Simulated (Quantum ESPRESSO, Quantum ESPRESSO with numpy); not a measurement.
# Rb2Te: band edges, effective masses and transport

How do electrons and holes move in Rb2Te? Find the band edges, their curvature and the transport coefficients against doping.

Main program and level: Quantum ESPRESSO 7.5; DFT LDA, scalar-relativistic, plane waves, GBRV ultrasoft pseudopotentials.

Most raw output is cut from this account.

## (1) The starting structure

Symmetry: Fm-3m, No. 225, cubic system. The conventional cell has a = 8.562 Å, b = 8.562 Å, c = 8.562 Å, α = 90.00°, β = 90.00°, γ = 90.00°. Nearest to Rb lie 4 Te at 3.71 Å. Nearest to Te lie 8 Rb at 3.71 Å. Farther neighbours and most contacts between anions are not listed.

## (2) A first look on a coarse mesh

A coarse mesh with broad smearing shows cheaply whether there is a gap and how far the cell is from rest. The later settings follow from it.

probe.in

```
 &control
    calculation='scf',
    prefix='x',
    outdir='./tmp',
    pseudo_dir='./pseudo',
    tprnfor=.true.,
    tstress=.true.,
    verbosity='high',
 /
 &system
    ibrav=0,
    nat=3,
    ntyp=2,
    ecutwfc=40.0,
    ecutrho=240.0,
    occupations='smearing',
    smearing='gaussian',
    degauss=0.01,
 /
 &electrons
    conv_thr=1.0d-07,
    mixing_beta=0.7,
    electron_maxstep=100,
 /
ATOMIC_SPECIES
 Rb     85.4678  Rb.upf
 Te    127.6000  Te.upf
CELL_PARAMETERS angstrom
     0.000000000    4.281104000    4.281104000
     4.281104000    0.000000000    4.281104000
     4.281104000    4.281104000    0.000000000
ATOMIC_POSITIONS crystal
 Rb     0.250000000   0.250000000   0.250000000
 Rb     0.750000000   0.750000000   0.750000000
 Te     0.000000000   0.000000000   0.000000000
K_POINTS automatic
 4 4 4 0 0 0
```

The run is started by

```
$ OMP_NUM_THREADS=1 mpirun -n 4 pw.x -nk 4 -in probe.in > probe.out
```

Run time: 6.6 s. Hardware: 4 MPI ranks of Intel Xeon Platinum 8488C (Sapphire Rapids), shared host; peak memory 0.16 GiB.

This step gave:

| Item | Value |
| --- | --- |
| free energy | -1813.4595 eV |
| energy per atom | -604.4865 eV |
| volume per atom | 52.31 Å³ |
| pressure | -1.27 GPa |
| gap on the ground-state mesh | 1.648 eV |

The cell starts stretched (-1.3 GPa), and the mesh shows a gap of 1.65 eV.

## (3) Relaxing the structure

Gaps and masses hang on the geometry, which is therefore relaxed at this level first.

relax.in

```
 &control
    calculation='vc-relax',
    prefix='x',
    outdir='./tmp',
    pseudo_dir='./pseudo',
    tprnfor=.true.,
    tstress=.true.,
    forc_conv_thr=2.0d-05,
    etot_conv_thr=1.0d-07,
    nstep=40,
 /
 &system
    ibrav=0,
    nat=3,
    ntyp=2,
    ecutwfc=40.0,
    ecutrho=240.0,
    occupations='fixed',
    nbnd=14,
 /
 &electrons
    conv_thr=1.0d-11,
    mixing_beta=0.7,
    electron_maxstep=100,
 /
 &ions
 /
 &cell
    press_conv_thr=0.1,
 /
ATOMIC_SPECIES
 Rb     85.4678  Rb.upf
 Te    127.6000  Te.upf
CELL_PARAMETERS angstrom
     0.000000000    4.281104000    4.281104000
     4.281104000    0.000000000    4.281104000
     4.281104000    4.281104000    0.000000000
ATOMIC_POSITIONS crystal
 Rb     0.250000000   0.250000000   0.250000000
 Rb     0.750000000   0.750000000   0.750000000
 Te     0.000000000   0.000000000   0.000000000
K_POINTS automatic
 6 6 6 0 0 0
```

The run is started by

```
$ OMP_NUM_THREADS=1 mpirun -n 4 pw.x -nk 4 -in relax.in > relax.out
```

Run time: 70 s. Hardware: 4 MPI ranks; peak memory 0.17 GiB.

The steps of the relaxation:

```csv
step,energy less that of the first step (eV),largest force (eV/Å),volume (Å³)
1,0.0000,0.0000,156.93
2,-0.0079,0.0000,155.91
3,-0.0188,0.0000,154.39
4,-0.0335,0.0000,152.13
5,-0.0511,0.0000,148.79
6,-0.0668,0.0000,143.86
7,-0.0693,0.0000,140.65
8,-0.0693,0.0000,140.95
9,-0.0693,0.0000,140.94
10,-0.0692,0.0000,140.94
```

```csv
"conventional cell, symmetrised",before,after,change
a (Å),8.562,8.261,-3.5 %
b (Å),8.562,8.261,-3.5 %
c (Å),8.562,8.261,-3.5 %
volume (Å³/atom),52.31,46.98,-10.2 %
```

Final coordinates:

```xyz
3
Lattice="0.0000 4.1305 4.1305 4.1305 0.0000 4.1305 4.1305 4.1305 0.0000" Properties=species:S:1:pos:R:3 pbc="T T T"
Rb    2.0653    2.0653    2.0653
Rb    6.1958    6.1958    6.1958
Te    0.0000    0.0000    0.0000
```

Numbers from this step:

```
free energy                  : -1813.5293 eV
energy per atom              : -604.5098 eV
volume per atom              : 46.98 Å³
pressure                     : 0 GPa
gap on the ground-state mesh : 1.808 eV
```

The cell shrank by 10.2 % in volume.

## (4) Ground state

The self-consistent density of the unstrained cell, on which its band runs build.

scf.in

```
 &control
    calculation='scf',
    prefix='x',
    outdir='./tmp',
    pseudo_dir='./pseudo',
    tprnfor=.true.,
    tstress=.true.,
 /
 &system
    ibrav=0,
    nat=3,
    ntyp=2,
    ecutwfc=40.0,
    ecutrho=240.0,
    occupations='fixed',
    nbnd=14,
 /
 &electrons
    conv_thr=1.0d-12,
    mixing_beta=0.7,
    electron_maxstep=100,
 /
ATOMIC_SPECIES
 Rb     85.4678  Rb.upf
 Te    127.6000  Te.upf
CELL_PARAMETERS angstrom
     0.000000000    4.130512670    4.130512670
     4.130512670    0.000000000    4.130512670
     4.130512670    4.130512670    0.000000000
ATOMIC_POSITIONS crystal
 Rb     0.250000000   0.250000000   0.250000000
 Rb     0.750000000   0.750000000   0.750000000
 Te     0.000000000   0.000000000   0.000000000
K_POINTS automatic
 6 6 6 0 0 0
```

The run is started by

```
$ OMP_NUM_THREADS=1 mpirun -n 4 pw.x -nk 4 -in scf.in > scf.out
```

It took 9.4 s on 4 MPI ranks; peak memory 0.16 GiB; 36 s of CPU time.

At this level the gap is 1.81 eV on the k-mesh of the self-consistent run, which can miss the band edges.

## (5) Bands over the whole zone

Transport needs the bands over the whole zone. They are solved at fixed density on 12×12×12 points, with empty bands.

nscf.in, as its differences from scf.in of step 4:

```diff
@@ -1,3 +1,4 @@
  &control
-    calculation='scf',
+  verbosity = 'high'
+    calculation='nscf',
     prefix='x',
@@ -5,6 +6,5 @@
     pseudo_dir='./pseudo',
-    tprnfor=.true.,
-    tstress=.true.,
  /
  &system
+  nbnd = 21
     ibrav=0,
@@ -15,5 +15,6 @@
     occupations='fixed',
-    nbnd=14,
  /
  &electrons
+  diago_full_acc = .true.
+  diago_thr_init = 1.0d-9
     conv_thr=1.0d-12,
@@ -34,2 +35,2 @@
 K_POINTS automatic
- 6 6 6 0 0 0
+ 12 12 12 0 0 0
```

The run is started by

```
$ OMP_NUM_THREADS=1 mpirun -n 4 pw.x -nk 4 -in nscf.in > nscf.out
```

It took 18 s on 4 MPI ranks; peak memory 0.11 GiB.

Numbers from this step:

| Item | Value |
| --- | --- |
| gap on the band mesh | 1.808 eV |

## (6) Bands along a path

The levels are followed along a path through the zone.

A path through the symmetry points, for the eye.

bands.in, as its differences from nscf.in of step 5:

```diff
@@ -2,3 +2,3 @@
   verbosity = 'high'
-    calculation='nscf',
+    calculation='bands',
     prefix='x',
@@ -34,3 +34,12 @@
  Te     0.000000000   0.000000000   0.000000000
-K_POINTS automatic
- 12 12 12 0 0 0
+K_POINTS crystal
+ 50
+   0.000000000  0.000000000  0.000000000 1
+   0.062500000  0.000000000  0.062500000 1
+   0.125000000  0.000000000  0.125000000 1
+   0.187500000  0.000000000  0.187500000 1
+   0.250000000  0.000000000  0.250000000 1
+   0.312500000  0.000000000  0.312500000 1
+   0.375000000  0.000000000  0.375000000 1
+   0.437500000  0.000000000  0.437500000 1
+      [... 42 more points cut here ...]
```

The run is started by

```
$ OMP_NUM_THREADS=1 mpirun -n 4 pw.x -nk 4 -in bands.in > bands.out
```

Wall time 13 s (4 MPI ranks); peak memory 0.11 GiB; 51 s of CPU time.

The electronic bands at the labelled points (eV, zero at the Fermi or highest occupied level of the dense run; v1 is the highest filled band, c1 the lowest empty one):

```csv
point,v3,v2,v1,c1,c2,c3,c4
Γ,-0.32,-0.32,-0.32,1.81,4.19,4.19,6.51
halfway,-0.76,-0.16,-0.16,3.14,3.89,4.61,5.05
X,-0.94,0.00,0.00,2.79,3.87,5.27,5.88
halfway,-0.88,-0.07,-0.01,2.84,3.96,5.31,5.61
U,-0.70,-0.25,-0.04,2.97,4.17,5.27,5.41
jump to K,-0.70,-0.25,-0.04,2.97,4.17,5.27,5.41
halfway,-0.63,-0.23,-0.21,3.21,4.21,4.36,5.50
Γ,-0.32,-0.32,-0.32,1.81,4.19,4.19,6.51
halfway,-0.60,-0.23,-0.23,2.86,4.34,4.34,5.36
L,-0.70,-0.13,-0.13,3.85,4.05,4.61,4.61
halfway,-0.59,-0.33,-0.08,3.32,4.29,4.85,4.89
W,-0.49,-0.49,-0.01,2.96,4.55,4.55,5.42
halfway,-0.81,-0.15,-0.01,2.87,4.06,5.16,5.66
X,-0.94,0.00,0.00,2.79,3.87,5.27,5.88
```

The path shows an indirect gap of 1.81 eV (valence top at X, conduction bottom at Γ). The least direct gap is 2.13 eV.

## (7) Curvature at the band edges

Central differences along 13 directions give the curvature at each extremum. Two step lengths are used, which the caption names.

bands.in: that of step 6 with these lines changed.

```diff
@@ -35,11 +35,11 @@
 K_POINTS crystal
- 50
+ 159
    0.000000000  0.000000000  0.000000000 1
-   0.062500000  0.000000000  0.062500000 1
-   0.125000000  0.000000000  0.125000000 1
-   0.187500000  0.000000000  0.187500000 1
-   0.250000000  0.000000000  0.250000000 1
-   0.312500000  0.000000000  0.312500000 1
-   0.375000000  0.000000000  0.375000000 1
-   0.437500000  0.000000000  0.437500000 1
-      [... 42 more points cut here ...]
+   0.000000000  0.005259132  0.005259132 1
+   0.005259132  0.000000000  0.005259132 1
+   0.005259132  0.005259132  0.000000000 1
+   0.003718768  0.003718768  0.007437536 1
+  -0.003718768  0.003718768  0.000000000 1
+   0.003718768  0.007437536  0.003718768 1
+  -0.003718768  0.000000000  0.003718768 1
+      [... 151 more points cut here ...]
```

Wall time 34 s (4 MPI ranks); peak memory 0.11 GiB.

This step gave:

| Property | Result |
| --- | --- |
| gap | 1.808 eV |
| least direct gap at the extrema | 2.128 eV |

Principal masses from central differences at 0.008 and 0.03 1/Å; none where several bands meet, where no mass tensor could be fitted or where the gap at the point is too small for a parabola; 0.04 and 0.08 1/Å away from Γ, extrapolated to zero step, since the plane-wave count jumps with k. Band extrema:

```csv
band,point,k1,k2,k3,valleys in the zone,degeneracy,E - E_VBM (eV),direct gap there (eV),m1 (m_e),m2 (m_e),m3 (m_e),DOS mass of one valley (m_e),conductivity mass (m_e),non-parabolicity (1/eV)
conduction,Γ,0,0,0,1,1,1.808,2.128,0.277,0.277,0.277,0.277,0.277,-
conduction,X,0,0.5,0.5,3,1,2.792,2.792,0.621,1.54,1.54,1.14,1.03,-
valence,X,0,0.5,0.5,3,2,0,2.792,-,-,-,-,-,-
```

Cartesian directions of the cell. Directional masses, by row:

```csv
band,point,branch from the edge,offset from the edge (eV),m along 100 (m_e),m along 010 (m_e),m along 001 (m_e),m along 110 (m_e),m along 101 (m_e),m along 011 (m_e),m along 111 (m_e)
conduction,Γ,1,0,0.277,0.277,0.277,0.277,0.277,0.277,0.277
conduction,X,1,0,0.621,1.54,1.54,0.885,0.885,1.54,1.03
valence,X,1,0,2.93,22.8,22.8,5.19,5.19,7.64,4.97
valence,X,2,0,2.93,0.832,0.832,1.3,1.3,0.897,1.17
```

The band alignment (eV, zero at the valence-band maximum):

```csv
,energy (eV)
conduction Γ,1.81
conduction X,2.79
valence X,0.00
valence X,0.00
```

The refined gap is 1.808 eV, within a few meV of the value on the ground-state mesh. Spin–orbit coupling is left out, and with these heavy atoms it can move the edges and change the masses.

## (8) Transport from the interpolated bands

Boltzmann transport with one relaxation time: doping only moves the chemical potential, and τ drops out of the Seebeck and Hall coefficients.

This step: DFT LDA, scalar-relativistic, plane waves, GBRV ultrasoft pseudopotentials (Quantum ESPRESSO with numpy post-processing).

Numbers from this step:

```
hole density-of-states mass at 300 K     : 16.9 m_e, all valleys
electron density-of-states mass at 300 K : 0.279 m_e, all valleys; rough where light
gap used                                 : 1.808 eV
```

Rigid bands, constant relaxation time; rows that the mesh does not resolve are left out; x, y and z agree. Transport, by row, the first 40 of 47 rows:

```csv
T (K),"doping (cm^-3, + holes)",mu - E_VBM (eV),S x (uV/K),sigma/tau x (1/(Ω m s)),kappa_e/tau x (W/(m K s)),S² sigma/tau x (W/(m K² s)),"R_H, B along z (cm³/C)",Lorenz number (1e-8 V²/K²),conductivity mass (m_e),minority/majority carriers,mean S with tau ~ 1/DOS (uV/K)
300,-1.00e21,2.774,-15.2,5.73e19,4.41e14,1.33e10,-0.00629,2.56,0.491,4.40e-47,45.8
300,-3.00e20,2.317,-20.5,2.30e19,1.67e14,9.68e9,-0.0208,2.42,0.367,6.90e-39,-9.8
300,-1.00e20,2.068,-40.5,8.74e18,6.21e13,1.43e10,-0.0625,2.37,0.322,3.20e-34,-21.1
300,-3.00e19,1.925,-85.3,2.81e18,1.85e13,2.04e10,-0.208,2.2,0.301,2.60e-31,-49.1
300,-1.00e19,1.857,-149.4,9.61e17,5.86e12,2.14e10,-0.625,2.03,0.293,1.10e-29,-111.3
300,-3.00e18,1.81,-239.8,2.93e17,1.68e12,1.68e10,-2.08,1.91,0.289,2.30e-28,-194.7
300,-1.00e18,1.777,-330.3,9.80e16,5.50e11,1.07e10,-6.24,1.87,0.288,2.50e-27,-282.4
300,-1.00e17,1.715,-526.7,9.82e15,5.45e10,2.73e9,-62.4,1.85,0.287,2.70e-25,-477.4
300,1.00e17,0.2525,1014,5.31e14,2.06e9,5.47e8,85.5,1.29,5.3,2.70e-25,1006
300,1.00e18,0.193,815.9,5.31e15,2.06e10,3.54e9,8.55,1.29,5.3,2.70e-27,808
300,3.00e18,0.1646,721.2,1.59e16,6.19e10,8.29e9,2.85,1.29,5.3,3.00e-28,713.4
300,1.00e19,0.1334,617.4,5.31e16,2.06e11,2.03e10,0.855,1.29,5.3,2.70e-29,609.6
300,3.00e19,0.1049,522.8,1.59e17,6.19e11,4.35e10,0.285,1.3,5.31,3.00e-30,515
300,1.00e20,0.0733,419,5.30e17,2.07e12,9.30e10,0.0857,1.3,5.32,2.70e-31,411.4
300,3.00e20,0.0436,324.4,1.58e18,6.27e12,1.66e11,0.0287,1.32,5.35,2.80e-32,317
300,1.00e21,0.008,220.8,5.17e18,2.15e13,2.52e11,0.0088,1.39,5.46,2.10e-33,214.4
600,-1.00e21,2.74,-32,5.60e19,9.00e14,5.73e10,-0.00644,2.68,0.504,3.70e-23,41.8
600,-3.00e20,2.312,-40.9,2.28e19,3.23e14,3.83e10,-0.0208,2.36,0.37,5.00e-19,-17.5
600,-1.00e20,2.059,-79,8.62e18,1.14e14,5.37e10,-0.0626,2.21,0.327,2.00e-16,-43.4
600,-3.00e19,1.906,-148.3,2.74e18,3.31e13,6.03e10,-0.208,2.01,0.308,1.30e-14,-100.3
600,-1.00e19,1.819,-229.7,9.33e17,1.07e13,4.92e10,-0.625,1.91,0.302,2.00e-13,-178.4
600,-3.00e18,1.746,-328.2,2.82e17,3.15e12,3.04e10,-2.08,1.86,0.3,2.80e-12,-275.2
600,-1.00e18,1.686,-421.3,9.43e16,1.05e12,1.67e10,-6.25,1.85,0.299,2.70e-11,-367.7
600,-1.00e17,1.566,-619,9.44e15,1.04e11,3.62e9,-62.5,1.84,0.299,2.80e-9,-565.1
600,1.00e17,0.5466,1069,4.49e14,3.07e9,5.13e8,96.6,1.14,6.27,2.80e-9,1074
600,1.00e18,0.4275,870.2,4.49e15,3.07e10,3.40e9,9.66,1.14,6.27,2.80e-11,875.9
600,3.00e18,0.3707,775.6,1.35e16,9.21e10,8.11e9,3.22,1.14,6.27,3.10e-12,781.2
600,1.00e19,0.3084,671.8,4.49e16,3.07e11,2.03e10,0.967,1.14,6.27,2.80e-13,677.5
600,3.00e19,0.2515,577.1,1.35e17,9.21e11,4.49e10,0.322,1.14,6.28,3.10e-14,582.8
600,1.00e20,0.1888,473.4,4.48e17,3.07e12,1.00e11,0.0968,1.14,6.29,2.70e-15,479.2
600,3.00e20,0.1308,378.7,1.34e18,9.25e12,1.92e11,0.0324,1.15,6.31,3.00e-16,384.8
600,1.00e21,0.0643,274.8,4.40e18,3.11e13,3.32e11,0.0098,1.18,6.41,2.50e-17,282.1
900,-3.00e20,2.301,-61.7,2.25e19,4.66e14,8.55e10,-0.0209,2.3,0.376,2.60e-12,-26.5
900,-1.00e20,2.043,-112.5,8.43e18,1.58e14,1.07e11,-0.0627,2.09,0.334,2.20e-10,-67.2
900,-3.00e19,1.874,-193.7,2.66e18,4.62e13,1.00e11,-0.209,1.93,0.317,6.50e-9,-139.9
900,-1.00e19,1.764,-280.7,9.03e17,1.51e13,7.11e10,-0.627,1.86,0.312,8.00e-8,-224.3
900,-3.00e18,1.662,-381.5,2.72e17,4.50e12,3.97e10,-2.09,1.84,0.31,9.90e-7,-324.1
900,-1.00e18,1.575,-475.3,9.10e16,1.50e12,2.06e10,-6.27,1.83,0.31,9.20e-6,-417.7
900,-1.00e17,1.395,-673.2,9.12e15,1.52e11,4.13e9,-62.6,1.85,0.309,9.30e-4,-615.5
900,1.00e17,0.8537,1043,4.04e14,4.53e10,4.39e8,61.4,12.5,6.98,9.30e-4,-
```

Mean of the diagonal. Seebeck coefficient against p-type doping:

```csv
p-type doping (cm^-3),300 K (μV/K),600 K (μV/K),900 K (μV/K)
1.0e17,1014,1069,1043
1.0e18,816,870,894
3.0e18,721,776,800
1.0e19,617,672,696
3.0e19,523,577,602
1.0e20,419,473,498
3.0e20,324,379,403
1.0e21,221,275,299
```

The density of states has structure finer than the step of the table below, so its rows give means over 0.1 eV, whole bins alone (the curve runs from -1.5 to 3.3 eV). Peaks (eV: height): -0.66: 12.0, -0.22: 18.3.

The density of states by energy, zero at the valence-band maximum; means over each step:

```csv
energy (eV),density of states (states/eV/cell)
-1.1,0
-1.0,0.0121
-0.9,1.12
-0.8,2.63
-0.7,7.41
-0.6,6.87
-0.5,1.95
-0.4,2.61
-0.3,6.33
-0.2,13.7
-0.1,12.3
0.0,5.14
0.1,0
0.2,0
0.3,0
0.4,0
0.5,0
0.6,0
0.7,0
0.8,0
0.9,0
1.0,0
1.1,0
1.2,0
1.3,0
1.4,0
1.5,0
1.6,0
1.7,0
1.8,0.00800
1.9,0.0453
2.0,0.0685
2.1,0.0960
2.2,0.112
2.3,0.137
2.4,0.163
2.5,0.186
2.6,0.217
2.7,0.251
2.8,0.621
2.9,1.74
3.0,2.68
3.1,2.65
3.2,2.88
```

Settings: bands on 12×12×12 points, 491 star functions (5 a point), sums on 77×77×77; no shift of the gap.

The thermal density-of-states mass of electrons, 0.28 mₑ, agrees with 0.28 mₑ from the curvature and the valley count.

## (9) What came out

```
gap                                                      : 1.808 eV, indirect
valence-band maximum                                     : X
conduction-band minimum                                  : Γ
electron masses (mₑ)                                     : 0.277, 0.277, 0.277
hole valleys                                             : 3
hole masses along [100], from the top branch down (mₑ)   : 2.93, 2.93
hole masses along [111], from the top branch down (mₑ)   : 4.97, 1.17
Seebeck coefficient at 300 K, n-type 1e19 cm⁻³ (x, y, z) : -149, -149, -149 µV/K
Seebeck coefficient at 300 K, p-type 1e19 cm⁻³ (x, y, z) : 617, 617, 617 µV/K
```

What this shows: Rb2Te has an indirect gap of 1.81 eV at this level, from X to Γ, with conductivity masses of 0.28 mₑ (from the curvature) for electrons and 5.3 mₑ (thermal average) for holes. The conduction valley is nearly isotropic. The valence top is 2-fold degenerate, so holes have several branches whose masses depend on direction. At 1e20 cm⁻³ and 300 K the power factor over τ is larger for holes, by a factor of 6.5; equal relaxation times are assumed, which favours heavy bands. Between 1e17 and 1e18 cm⁻³ the Seebeck coefficient of holes falls by 198 µV/K, the (k/e) ln 10 = 198 µV/K a decade of a non-degenerate gas. At 300 K and 1e18 cm⁻³ the holes give a Lorenz number of 1.29e-8 V²/K², against 1.86e-8 for one parabolic band: bands that are flat along one direction or narrow against kT pull it down (1.49e-8 in two dimensions). Holes this heavy tend to trap themselves as small polarons, for which band transport fails. Semilocal functionals usually give gaps that are too small, and light masses that are too light along with them. Spin–orbit coupling is left out, which can shift and split bands of the heavier elements.

[Launcher and loader lines and one remark on files are left out of these logs.]

[Logs are printed without paths, hosts, clocks, repeated set-up lines and the standing remarks that a program may print on its own settings, such as how far it seeks lower states.]

[Hosts, paths, dates, database ids (printed as entryN), source tags and the programs' standing remarks are cut or masked in the printed files.]
